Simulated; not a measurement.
# The gap of MoS2 (P6_3/mmc): a ladder of methods and an error budget, part 3 of 3

Wanted: the gap of MoS2 (P6_3/mmc) by functionals, hybrids and G0W0, carried to the basis limit, with what remains uncertain.

Density functionals, hybrids, G0W0, plane waves, PAW. Known limits of the many-body steps: not at the basis limit; no spin-orbit coupling; coarse k mesh.

So far. Step 12 (G0W0, 6×6×2 mesh, 848 empty bands, screening to 230 eV): Against the run with 6×6×2 mesh, 394 empty bands, screening to 138 eV, the gap moves by +0.03 eV.

The database entry behind the starting cell differs from later determinations by our own check (about 0.3 % long), so it need not match the best structure at ambient conditions.

In doubt: masses and optical values from hybrid runs of this build are listed as unsure (step 13), which bears on the screening that GW takes from such a start.

## (13) G0W0@HSE06, 6×6×2 mesh, 848 empty bands, screening to 230 eV

One-shot GW remembers its start. Another functional's orbitals and levels show by how much.

This step: G0W0 on HSE06, plane waves, PAW.

File input.yaml:

```yaml
crystal:
  lattice:
    - [3.169, 0.0, 0.0]
    - [-1.5845, 2.7444345046, 0.0]
    - [0.0, 0.0, 12.324]
  atoms:
    - { symbol: Mo, position: [0.3333333333, 0.6666666667, 0.25] }
    - { symbol: Mo, position: [0.6666666667, 0.3333333333, 0.75] }
    - { symbol: S, position: [0.3333333333, 0.6666666667, 0.623] }
    - { symbol: S, position: [0.6666666667, 0.3333333333, 0.123] }
    - { symbol: S, position: [0.3333333333, 0.6666666667, 0.877] }
    - { symbol: S, position: [0.6666666667, 0.3333333333, 0.377] }
kpoints:
  mp_grid: { grid: [6, 6, 2] }
hamiltonian:
  xc: hse06
scf:
  occupations: { method: fixed }
gw:
  n_empty_bands: 848
  ecut_chi: 230.0
  qp_bands: [v2, c2]
  qp_kpoints: band_edges
  screening: { model: contour_deformation }
```

Command:

```bash
$ dft run input.yaml --threads 3 --pin off --max-ram 64512MiB --backend cuda --events-out ev --progress --plain --runs-dir out --devices 1 --max-vram 24GiB  # rebuilt from the run's record
```

Numbers of over 12 decimals in the logs are rounded to 6 here.

Log:

```text
GPUs: using 1 of 1 available (devices: 1).
[...]
GPU FFT provider: cuFFT
GPU libraries: cuBLAS 13.8.2, cuFFT 12.4.0, cuSOLVER 12.3.4
Crystal: 6 atoms, lattice volume = 107.183 Å³
Basis set: ecut = 420 eV, 2081 PW (Γ)
Bands: 32, of which v1, the nominal top of the filled ones, is band 26 counted from 1 (25 counted from 0)
Symmetry: 24 space group operations
[...]
k-points: 14 of 72
[...]
1    27     13.3482   -13.5449    -4.4318   -17.9261  0.7649    13.2976    13.2976  root
     1    28     13.3482   -13.5449    -4.4318   -17.9261  0.7649    13.2976    13.2976  root
[...]
13    25      9.8266   -19.1029     0.2344   -18.8397  0.7636     9.7979     9.7979  root
    13    26      9.8266   -19.1029     0.2344   -18.8397  0.7636     9.7979     9.7979  root
    13    27     12.0384   -15.9811    -3.9751   -20.0458  0.7569    12.1281    12.1280  root
    13    28     12.0384   -15.9811    -3.9751   -20.0458  0.7569    12.1281    12.1280  root
[key lines of the parts left out:]
Free energy (F): -13531.565462 eV
Fermi energy:    10.522562 eV
```

Wall time 2.2 min (1 × NVIDIA H100 80GB HBM3 (shared by 3 runs) with 3 threads of AMD EPYC 7R13 (Zen 3), shared host); peak memory 3.4 GiB.

This step gave:

* bands summed: 874
* RPA ε∞ on this mesh (eigenvalues): 5.125, 11.83, 11.83
* plane waves in the screening matrix: 835
* G0W0 gap on the mesh: 1.480 eV
* k of the valence top: 0, 0, 0
* k of the conduction bottom: 0.1667, 0.1667, 0
* starting gap on the mesh: 1.444 eV
* least direct G0W0 gap on the computed points: 2.233 eV

Against the run with 6×6×2 mesh, 848 empty bands, screening to 230 eV on PBE, the gap moves by +0.22 eV, while the start moved by +0.56 eV.

## (14) G0W0@PBE, 6×6×2 mesh, 848 empty bands, screening to 230 eV, plasmon pole

A plasmon pole stands in for the full frequency dependence of the screening; this run shows what that costs in accuracy.

This step: G0W0 on PBE, plane waves, PAW.

Edit input.yaml of step 13 so:

```diff
@@ -15,3 +15,3 @@
 hamiltonian:
-  xc: hse06
+  xc: pbe
 scf:
@@ -23,2 +23,2 @@
   qp_kpoints: band_edges
-  screening: { model: contour_deformation }
+  screening: { model: godby_needs }
```

Log:

```text
GPUs: using 1 of 1 available (devices: 1).
[...]
GPU FFT provider: cuFFT
GPU libraries: cuBLAS 13.8.2, cuFFT 12.4.0, cuSOLVER 12.3.4
Crystal: 6 atoms, lattice volume = 107.183 Å³
Basis set: ecut = 420 eV, 2081 PW (Γ)
Bands: 32, of which v1, the nominal top of the filled ones, is band 26 counted from 1 (25 counted from 0)
Symmetry: 24 space group operations
[...]
k-points: 14 of 72
[...]
1    28     12.9998   -13.7331    -4.4022   -18.4521  0.7761    13.3171    13.3167  root
[...]
13    25     10.2018   -19.2682     0.3452   -18.8105  0.7725    10.0891    10.0892  root
    13    26     10.2018   -19.2682     0.3452   -18.8105  0.7725    10.0891    10.0892  root
    13    27     11.9456   -16.1207    -4.0185   -20.5422  0.7707    12.3492    12.3486  root
    13    28     11.9456   -16.1207    -4.0185   -20.5422  0.7707    12.3492    12.3486  root
[key lines of the parts left out:]
SCF converged after 7 iterations
Free energy (F): -13525.540647 eV
Fermi energy:    10.896774 eV
```

Run time: 78 s. Hardware: 1 × NVIDIA H100 80GB HBM3 (shared by 3 runs) with 3 threads; peak memory 6.4 GiB.

This step gave:

| Item | Value |
| --- | --- |
| bands summed | 874 |
| plasmon-pole fit frequency | 25.86 eV |
| RPA ε∞ on this mesh (eigenvalues) | 6.224, 14.93, 14.93 |
| plane waves in the screening matrix | 835 |
| G0W0 gap on the mesh | 1.267 eV |
| k of the valence top | 0, 0, 0 |
| k of the conduction bottom | 0.1667, 0.1667, 0 |
| starting gap on the mesh | 0.8857 eV |
| least direct G0W0 gap on the computed points | 2.155 eV |

Against the run with 6×6×2 mesh, 848 empty bands, screening to 230 eV, the gap moves by +0.003 eV.

## (15) G0W0@PBE, 6×6×2 mesh, 1258 empty bands, screening to 299 eV, hard PAW files

Other atomic data (hard PAW) test the pseudisation: the cutoff goes from 420 to 510 eV, with the same valence electrons. Bands and screening cutoff change too, so the step is no clean test of the files.

Edit input.yaml of step 14 so:

```diff
@@ -16,2 +16,3 @@
   xc: pbe
+  pseudopotentials: { kind: paw, source: dft }
 scf:
@@ -19,6 +20,6 @@
 gw:
-  n_empty_bands: 848
-  ecut_chi: 230.0
+  n_empty_bands: 1258
+  ecut_chi: 299.0
   qp_bands: [v2, c2]
   qp_kpoints: band_edges
-  screening: { model: godby_needs }
+  screening: { model: contour_deformation }
```

Log:

```text
GPUs: using 1 of 1 available (devices: 1).
[...]
GPU FFT provider: cuFFT
GPU libraries: cuBLAS 13.8.2, cuFFT 12.4.0, cuSOLVER 12.3.4
Crystal: 6 atoms, lattice volume = 107.183 Å³
Basis set: ecut = 510 eV, 2787 PW (Γ)
Bands: 32, of which v1, the nominal top of the filled ones, is band 26 counted from 1 (25 counted from 0)
Symmetry: 24 space group operations
[...]
k-points: 14 of 72
[...]
1    28     13.0346   -13.7369    -4.6055   -18.4567  0.7376    13.1490    13.1488  root
[...]
13    25     10.2368   -19.2702     0.1799   -18.8137  0.7348     9.9592     9.9601  root
    13    26     10.2368   -19.2702     0.1799   -18.8137  0.7348     9.9592     9.9601  root
    13    27     11.9812   -16.1227    -4.2872   -20.5453  0.7270    12.1168    12.1166  root
    13    28     11.9812   -16.1227    -4.2872   -20.5453  0.7270    12.1168    12.1166  root
[key lines of the parts left out:]
SCF converged after 9 iterations
Free energy (F): -13527.057629 eV
Fermi energy:    10.932115 eV
```

The job ended after 79 s (1 × NVIDIA H100 80GB HBM3 (shared by 3 runs) with 3 threads; peak memory 5.6 GiB; 2.4 min of CPU time).

This step gave:

| Property | Result |
| --- | --- |
| bands summed | 1284 |
| RPA ε∞ on this mesh (eigenvalues) | 6.221, 14.89, 14.89 |
| plane waves in the screening matrix | 1265 |
| G0W0 gap on the mesh | 1.275 eV |
| k of the valence top | 0, 0, 0 |
| k of the conduction bottom | 0.1667, 0.1667, 0 |
| starting gap on the mesh | 0.8860 eV |
| least direct G0W0 gap on the computed points | 2.061 eV |

Against the run with 6×6×2 mesh, 848 empty bands, screening to 230 eV, the gap moves by +0.011 eV.

## (16) G0W0@r2SCAN, 6×6×2 mesh, 848 empty bands, screening to 230 eV

This step: G0W0 on r2SCAN, plane waves, PAW.

Edit input.yaml of step 15 so:

```diff
@@ -15,4 +15,3 @@
 hamiltonian:
-  xc: pbe
-  pseudopotentials: { kind: paw, source: dft }
+  xc: r2scan
 scf:
@@ -20,4 +19,4 @@
 gw:
-  n_empty_bands: 1258
-  ecut_chi: 299.0
+  n_empty_bands: 848
+  ecut_chi: 230.0
   qp_bands: [v2, c2]
```

Log:

```text
GPUs: using 1 of 1 available (devices: 1).
[...]
GPU FFT provider: cuFFT
GPU libraries: cuBLAS 13.8.2, cuFFT 12.4.0, cuSOLVER 12.3.4
Crystal: 6 atoms, lattice volume = 107.183 Å³
Basis set: ecut = 500 eV, 2739 PW (Γ), exchange–correlation on 96×96×360 points (64 copies of the dense FFT grid, shifted against one another)
Bands: 32, of which v1, the nominal top of the filled ones, is band 26 counted from 1 (25 counted from 0)
[...]
1    28     13.0381   -13.7521    -4.4800   -18.4367  0.7457    13.2434    13.2427  root
[...]
13    25     10.0580   -19.3357     0.3091   -18.9005  0.7431     9.9317     9.9319  root
    13    26     10.0580   -19.3357     0.3091   -18.9005  0.7431     9.9317     9.9319  root
    13    27     11.9088   -16.2497    -4.0662   -20.5632  0.7349    12.1570    12.1561  root
    13    28     11.9088   -16.2497    -4.0662   -20.5632  0.7349    12.1570    12.1561  root
[key lines of the parts left out:]
SCF converged after 7 iterations
Free energy (F): -13564.281795 eV
Fermi energy:    10.793810 eV
```

Elapsed: 53 s, on 1 × NVIDIA H100 80GB HBM3 (shared by 3 runs) with 3 threads; peak memory 3.6 GiB; 98 s of CPU time.

Numbers from this step:

```yaml
bands_summed: 874
rpa_eps_infinity_on_this_mesh_eigenvalues: 5.768, 13.86, 13.86
plane_waves_in_the_screening_matrix: 835
g0w0_gap_on_the_mesh: 1.334 eV
k_of_the_valence_top: 0, 0, 0
k_of_the_conduction_bottom: 0.1667, 0.1667, 0
starting_gap_on_the_mesh: 0.9903 eV
least_direct_g0w0_gap_on_the_computed_points: 2.128 eV
```

Against the run with 6×6×2 mesh, 848 empty bands, screening to 230 eV on HSE06, the gap moves by −0.15 eV, while the start moved by −0.45 eV.

## (17) The ladder

Times are wall times on 1 × NVIDIA H100 80GB HBM3 (shared by 3 runs) with 3 threads of AMD EPYC 7R13 (Zen 3), shared host, good to a factor of about two. G0W0 rows are gaps on the mesh, lowered by the amount that the mesh misses the start's edges, a rough step that assumes the same correction there.

```csv
level,gap (eV),least direct gap (eV),time
PBE,0.88,1.65,4.1 s
LDA,0.81,1.65,6 s
PBE+SOC,0.88,1.62,6.5 s
r2SCAN,0.99,1.76,8.1 s
HSE06,1.44,2.12,31 s
PBE0,2.11,2.78,19 s
DDH-PBE0,1.27,2.02,28 s
G0W0@PBE (139 empty bands),1.17,-,21 s
G0W0@PBE (394 empty bands),1.24,-,16 s
G0W0@PBE (848 empty bands),1.26,-,39 s
G0W0@HSE06 (848 empty bands),1.48,-,2.2 min
"G0W0@PBE (848 empty bands, plasmon pole)",1.27,-,78 s
"G0W0@PBE (1258 empty bands, hard PAW)",1.27,-,79 s
G0W0@r2SCAN (848 empty bands),1.33,-,53 s
```

## (18) Adding up the best estimate

```csv
term,eV,running total (eV)
"G0W0 on the mesh, top rung",1.264,1.264
"to the limit, by a line in one over the bands through the two top rungs",+0.027,1.291
"spin-orbit change, from PBE",−0.005,1.285
```

Changes that are not added in, each against a run with equal bands and cutoff:

```csv
change,eV
start HSE06,+0.22
plasmon pole in place of full frequency,+0.003
start r2SCAN,+0.07
```

## (19) What came out

* PBE gap: 0.88 eV, indirect
* HSE06: 1.44 eV
* PBE0: 2.11 eV
* DDH-PBE0: 1.27 eV
* G0W0, top rung on the mesh: 1.26 eV
* best estimate, G0W0@PBE with spin-orbit change: 1.29 eV
* GW settings of the top rung: 6×6×2 mesh, 848 empty bands, screening to 230 eV
* known limits: one-shot GW, static lattice; one k mesh, untested; coarse k mesh

The best estimate for G0W0@PBE is 1.29 eV, indirect by PBE+SOC, against 0.88 eV at the start (both with spin-orbit coupling). The pair of rungs below gives a limit −0.01 eV away. On hard PAW files with 1284 bands the gap on the mesh is 1.27 eV, against a limit of 1.29 eV on default PAW files; that run is itself short of its own limit, so the pair doesn't isolate the files. Of the changes left open the largest, +0.22 eV, comes from starting at HSE06. Among the functionals DDH-PBE0 comes nearest: −0.02 eV from the estimate without its spin-orbit term (1.29 eV). That ranking leans on the start chosen for G0W0. The RPA ε∞ on the GW mesh averages 12.0 against 12.4 from perturbation theory, which takes a denser mesh of its own and holds the xc response as well. All runs took 9.1 min, 76 % of it in G0W0. The 6×6×2 mesh is coarse for this cell (its supercell is 19 Å along the shortest edge). The RPA ε∞ on it, from the PBE start, is 6.22 and 14.93; such meshes misread the long-range screening, most where the gap is narrow.

[Paths, hosts, dates, memory and timing lines, banners, echoed tables and standing remarks are left out of the program output.]

[Logs are printed without paths, hosts, clocks, repeated set-up lines and the standing remarks that a program may print on its own settings, such as how far it seeks lower states.]

[Runs of the session that timed out or met a known fault of the program may be left out.]

[Cells called generated may have been cut or substituted from an entry of the Crystallography Open Database or the Materials Project.]

[Hosts, paths, dates, database ids (printed as entryN), source tags and the programs' standing remarks are cut or masked in the printed files.]
